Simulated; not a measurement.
# CaO (Fm-3m): C_O, q = +1, part 2 of 2

One charge state (+1) of a substitutional impurity in CaO (Fm-3m), run in a cell of 54 host atoms with 1 O taken out and 1 C put in.

Plane-wave PAW DFT, r2SCAN; relaxation and single points of a defect supercell at fixed charge in a uniform background.

So far: The starting structure; Relaxing the atoms, r2SCAN.

**3. Levels and charges at this geometry**

Level of this step: plane-wave PAW DFT, r2SCAN; single point of a charged defect supercell on the structure relaxed with r2SCAN; PAW set soft_1.

The relaxed structure is kept and the sampling changed to a 2×2×2 shifted mesh. This run also reports how far each state near the gap is spread, and the spin density at the nuclei.

The sampling is now a 2×2×2 shifted mesh.

qp1_M3.point/input.yaml reads:

```yaml
crystal:
  checkpoint: "../qp1_M3.relax.run"
  host: checkpoint
total_charge: 1
basis:
  ecutwfc: 500
  xc_grid: 2
hamiltonian:
  xc: r2scan
  pseudopotentials: { kind: paw, paw: { folder: soft_1 } }
kpoints:
  mp_grid: { grid: [2, 2, 2], shift: [0.5, 0.5, 0.5] }
magnetization:
  spin_polarized: true
  initial_magnetization: 3
  spin_locking: { lock_magnetization: hard }
scf:
  occupations: { method: fermi_dirac, width: 0.01 }
  max_iter: 100
output:
  forces: true
  eigenvalues: true
  charged_corrections:
    epsilon: 3.85
    static_epsilon: 16.67
    defect_position: [0.5, 0.5, 0.5]
  eigenstates: { localisation: true }
  populations: true
  efg: {}
checkpoint:
  read: "../qp1_M3.relax.run"
  write: "../qp1_M3.point.run"
  compress: false
  write_wavefunctions: false
  write_every: 100000
```

Launch:

```console
dft run input.yaml --threads 4 --pin off --max-ram 15073MiB --backend cpu --events-out ev --progress --plain --runs-dir out
```

Numbers of over 12 decimals in the logs are rounded to 6 here.

The log of the run:

```text
[...]
crystal.checkpoint: the structure is that of <dir>, a `relax` run, at its step 4: its result, under r2scan at a charge of 1 e; 54 atoms read, 0 with a starting moment; crystal.structure_sha256 for this input is
[...]
Crystal: 54 atoms, lattice volume = 744.345 Å³
Basis set: ecut = 500 eV, 18883 PW (Γ), exchange–correlation on 150×150×150 points (8 copies of the dense FFT grid, shifted against one another)
Bands: 270, of which v1, the nominal top of the filled ones, is band 215 counted from 1 (214 counted from 0)
Symmetry: 1 space group operations
[...]
k-points: 4 of 8 (time reversal used)
[...]
Stability of the state it starts from, as read at its close in the collinear treatment: not read, because the mixer in use, unlike msr1, does not test its closes by its own steps (another_mixer); its run was given moments
Starting moments: Σ|m| = 3 μB on 54 of 54 sites; this step starts from the density that it was given
[...]
SCF iter   8: F=-64326.182967 eV  HF=-64326.182967 eV  |F-HF|=2.13e-8  |Δ(HF+E_count)|=   1.77e-7  Δρ=1.78e-6 (↑1.78e-6 ↓1.75e-6)  dr2=4.65e-8  dr2_τ=9.67e-10  dr2_m=1.38e-9  M=3.000 μB ∫|m|=3.088 μB  ethr=2.33e-11  ⟨swp⟩=16.0  Hψ=11706  notcnv=0
SCF 1 converged in 8 iterations: F = -64326.182967 eV  dr2 = 4.65e-8
[...]
this state was not tested for a lower state beside it, because the mixer in use, unlike msr1, does not test its closes by its own steps (another_mixer; see scf.mixing.algorithm and scf.lower_state_search)
SCF converged after 8 iterations
Magnetization: 3.0000 μB (216.0000 up, 213.0000 down)
Absolute magnetization: 3.0916 μB (∫|ρ↑−ρ↓|, with the PAW one-centre terms)
[...]
Per-site moments (μB) at R_I (Å): [(0.0015892, 0.983148), (0.000118852, 0.987031), (0.000302187, 0.987081), [... 51 left out ...]
Free energy (F): -64326.182967 eV
[...]
Internal energy: -64326.182967 eV  (E = F + TS)
E sigma→0 (E₀):  -64326.182967 eV
Fermi energy:    8.419961 (↑ 9.642952, ↓ 8.405003) eV
[...]
--- Forces (eV/Å), atoms counted from 1 ---
  atom   1  Ca    -0.00161737     0.00081311    -0.00003315
  atom   2  O     -0.00175781    -0.00044009    -0.00043664
  [... 9 atoms left out ...]
  atom  12  O     -0.00525575    -0.00079706     0.00585080
  [... 3 atoms left out ...]
  atom  16  O     -0.00757528     0.00770918    -0.00019602
  [... 11 atoms left out ...]
  atom  28  C     -0.00012041    -0.00048430    -0.00199779
  atom  29  Ca     0.00714646     0.01949408    -0.00548472
  [... 3 atoms left out ...]
  atom  33  Ca     0.02687349    -0.00452598     0.01649843
  atom  34  O     -0.00252536    -0.00015940    -0.00060121
  atom  35  Ca     0.00450851    -0.02465882    -0.01035588
  [... 9 atoms left out ...]
  atom  45  Ca    -0.00623060     0.02809476     0.01006816
  [... 1 atom left out ...]
  atom  47  Ca    -0.03011040     0.00596647    -0.01886094
  [... 3 atoms left out ...]
  atom  51  Ca    -0.00892564    -0.01691646     0.00581448
  [... 3 atoms left out ...]
  max |Σ_I F_I| component: 8.04e-2 eV/Å
--- PAW observables at the nuclei: V_zz in 10²¹ V/m², potentials from the cell's mean, atoms counted from 1 ---
  [... 22 lines on atoms farther from the defect left out ...]
  atom  12  O  V_zz =    +0.498552   η = 0.7167   by run symmetry: allowed
            electrostatic potential = -624.776855 V   contact ρ = 2155.232358 e/Å³   contact ρ_s (e/Å³): all electrons +0.042725, valence +0.074030
  [... 6 lines on atoms farther from the defect left out ...]
  atom  16  O  V_zz =    +0.505305   η = 0.7341   by run symmetry: allowed
[...]
atom  28  C  V_zz =    +0.006868   η = 0.4539   by run symmetry: allowed
[...]
atom  29  Ca V_zz =    +1.291865   η = 0.0146   by run symmetry: allowed
[...]
atom  33  Ca V_zz =    +1.286325   η = 0.0030   by run symmetry: allowed
[...]
atom  34  O  V_zz =    +0.492130   η = 0.6905   by run symmetry: allowed
[...]
atom  35  Ca V_zz =    +1.287258   η = 0.0063   by run symmetry: allowed
[...]
atom  45  Ca V_zz =    +1.287428   η = 0.0095   by run symmetry: allowed
[...]
atom  47  Ca V_zz =    +1.288160   η = 0.0025   by run symmetry: allowed
[...]
atom  51  Ca V_zz =    +1.284607   η = 0.0145   by run symmetry: allowed
[...]
--- Charged-cell corrections in eV (Makov–Payne, q = +1.000 e, ε = 3.850 of the electrons, 16.670 with the ions) ---
[...]
E_corr1          = +0.595995  (monopole, q²α_M/2εL)
  F Makov-Payne    = n/a  (the rows are of the electrons' constant alone; dft place-levels tells what screens the charge)
[...]
--- Band table (eV; the first three rows and the last of 8) ---
[...]
[... further k-points left out ...]
--- Löwdin populations: 54 sites ---
  site symbol       q [e]    m [muB]
     0     Ca      8.3279     0.0006
     1      O      7.3635     0.0002
  [... 9 atoms left out ...]
    11      O      7.3564     0.0179
  [... 3 atoms left out ...]
    15      O      7.3562     0.0181
  [... 11 atoms left out ...]
    27      C      4.8512     2.6642
    28     Ca      8.3282     0.0022
  [... 3 atoms left out ...]
    32     Ca      8.3282     0.0022
    33      O      7.3565     0.0178
    34     Ca      8.3282     0.0022
  [... 9 atoms left out ...]
    44     Ca      8.3282     0.0022
  [... 1 atom left out ...]
    46     Ca      8.3282     0.0022
  [... 3 atoms left out ...]
    50     Ca      8.3282     0.0022
  [... 3 atoms left out ...]
  spilling = 0.018174 (of n_electrons = 429.000000)
```

The job ended after 4.1 min (4 threads of Arm Neoverse V1, shared host; peak memory 5.3 GiB).

Under r2SCAN at a 2×2×2 shifted mesh the largest force component on this structure is 0.03 eV/Å.

From eigenstates.tsv, first k-point; energies on the run's zero. The participation number counts the atoms that a state is spread over, of 54; bands count from 0.

```
spin  band  energy (eV)  occupation  participation  largest share on  share
down   207        7.118        1.00           20.1                O2   0.08
down   208        7.118        1.00           20.5                O2   0.08
down   209        7.120        1.00           20.0                O8   0.08
down   210        7.233        1.00           23.3                O2   0.06
down   211        7.359        1.00           22.9                O2   0.06
down   212        7.359        1.00           22.9                O2   0.06
down   213        9.494        0.00            2.3               C28   0.66
down   214        9.550        0.00            2.2               C28   0.66
down   215        9.553        0.00            2.2               C28   0.66
down   216       12.152        0.00           46.0              Ca29   0.03
down   217       12.152        0.00           46.0              Ca33   0.03
  up   210        7.107        1.00           20.4                O2   0.09
  up   211        7.107        1.00           20.5                O2   0.09
  up   212        7.111        1.00           19.5                O8   0.08
  up   213        7.242        1.00           26.9                O2   0.05
  up   214        7.388        1.00           27.3                O2   0.05
  up   215        7.388        1.00           27.3                O2   0.05
  up   216       12.128        0.00           46.1              Ca29   0.03
  up   217       12.128        0.00           46.1              Ca33   0.03
  up   218       12.185        0.00           45.6               Ca1   0.03
  up   219       12.589        0.00           45.2              Ca51   0.03
  up   220       12.590        0.00           45.2              Ca33   0.03
```

Under r2SCAN at the first k-point of a 2×2×2 shifted mesh, the highest filled state is spin up, spread over 27 of 54 atoms, and the lowest empty one, 2.11 eV above it, is spin down, spread over 2 of 54 atoms.

Valence electrons by atom (Löwdin), nearest atoms first, with the excess over far atoms of the same element, which can also hold differences between inequivalent host sites (the log counts sites from 0):

```csv
atom,distance from the centre (Å),electrons,excess
C28,0.01,4.851,-
Ca35,2.54,8.328,-0.006
Ca51,2.54,8.328,-0.006
Ca33,2.54,8.328,-0.006
Ca47,2.54,8.328,-0.006
Ca29,2.54,8.328,-0.006
Ca45,2.55,8.328,-0.006
O16,3.37,7.356,-0.007
```

The largest moments in the atoms' spheres: C28 1.98, O40 0.02, O16 0.02, O32 0.02, O24 0.02, O44 0.02 μB.

Isotropic hyperfine couplings from the contact spin densities (Fermi contact term with core polarisation, no dipolar part), the largest:

| atom | isotope | distance from the centre (Å) | contact spin density (e/Å³) | A (MHz) |
| --- | --- | --- | --- | --- |
| C28 | 13C | 0.01 | 0.619 | 34.4 |
| Ca51 | 43Ca | 2.54 | 0.264 | -3.9 |
| Ca47 | 43Ca | 2.54 | 0.264 | -3.9 |
| Ca45 | 43Ca | 2.55 | 0.264 | -3.9 |
| Ca29 | 43Ca | 2.54 | 0.263 | -3.9 |
| Ca33 | 43Ca | 2.54 | 0.263 | -3.9 |
| Ca35 | 43Ca | 2.54 | 0.263 | -3.9 |
| O40 | 17O | 3.38 | 0.0431 | -1.3 |
| O16 | 17O | 3.37 | 0.0431 | -1.3 |
| O32 | 17O | 3.38 | 0.0429 | -1.3 |

From the caveats of place-levels on the r2SCAN run of this state at a 2×2×2 shifted mesh, each cut to its opening words:

- charge +1 (3 μB): its alignment with the host at atomic sites is doubtful: the cell is too small to show whether the defect's potential has decayed: take a larger one
- charge +1 (3 μB): flagged: stability check not made

**4. What came out**

- charge: +1
- total moment: 3.00 μB, locked in the input
- energy gained in the first finished relaxation of this state as set up: 1.68 eV, from the randomly displaced start
- largest displacement from the ideal sites: 0.15 Å
- neighbours of C28: Ca 2.54, Ca 2.54, Ca 2.54, Ca 2.54, Ca 2.54, Ca 2.54 Å
- correction by place-levels, image charge and alignment (r2SCAN): 0.18 eV
- move of C28 off its site: 0.00 Å
- highest filled state at the first k-point: spin up, spread over 27 of 54 atoms
- lowest empty state at the first k-point: 2.11 eV above it, spin down, spread over 2 of 54 atoms
- largest moment in an atom's sphere: 1.98 μB on C28
- largest contact hyperfine coupling: 34 MHz (13C, C28)

What this shows: At charge +1 the cell relaxes by 1.68 eV from its start (a figure that depends in part on that start) in its first finished relaxation; after the last one (r2SCAN) atoms stand up to 0.15 Å from the ideal sites; at the first k-point the highest filled state is spread over 27 of 54 atoms and the lowest empty one lies 2.11 eV above it. place-levels (r2SCAN) holds charge +1 at 3 μB (lowest) and 1 μB (0.57 eV over the lowest), and puts (+1/0) at 1.63 eV above the valence top, with a gap of 4.20 eV. The energy fell by 1.684 eV from the randomly displaced start; against the sites as typed, Ca35 ends farthest off, by 0.15 Å, once the mean shift is taken out. Against a neutral run at the same places, place-levels reads the difference in charge as narrow (0.70 Å where it is widest against the cell, wide from 1.44 Å); the carrier so read can be that of either run. What this leaves open: r2SCAN makes the gap too small and tends to spread out bound carriers.

[Logs are printed without paths, hosts, clocks, repeated set-up lines and the standing remarks that a program may print on its own settings, such as how far it seeks lower states.]

[Hosts, paths, dates, database ids (printed as entryN), source tags and the programs' standing remarks are cut or masked in the printed files.]

[A defect's name tells the site on which it was built; relaxed atoms can leave that site.]

[For some hosts the program warned that the k-mesh of the response run may be too coarse for force constants and the static dielectric constant; such warnings are not shown here.]
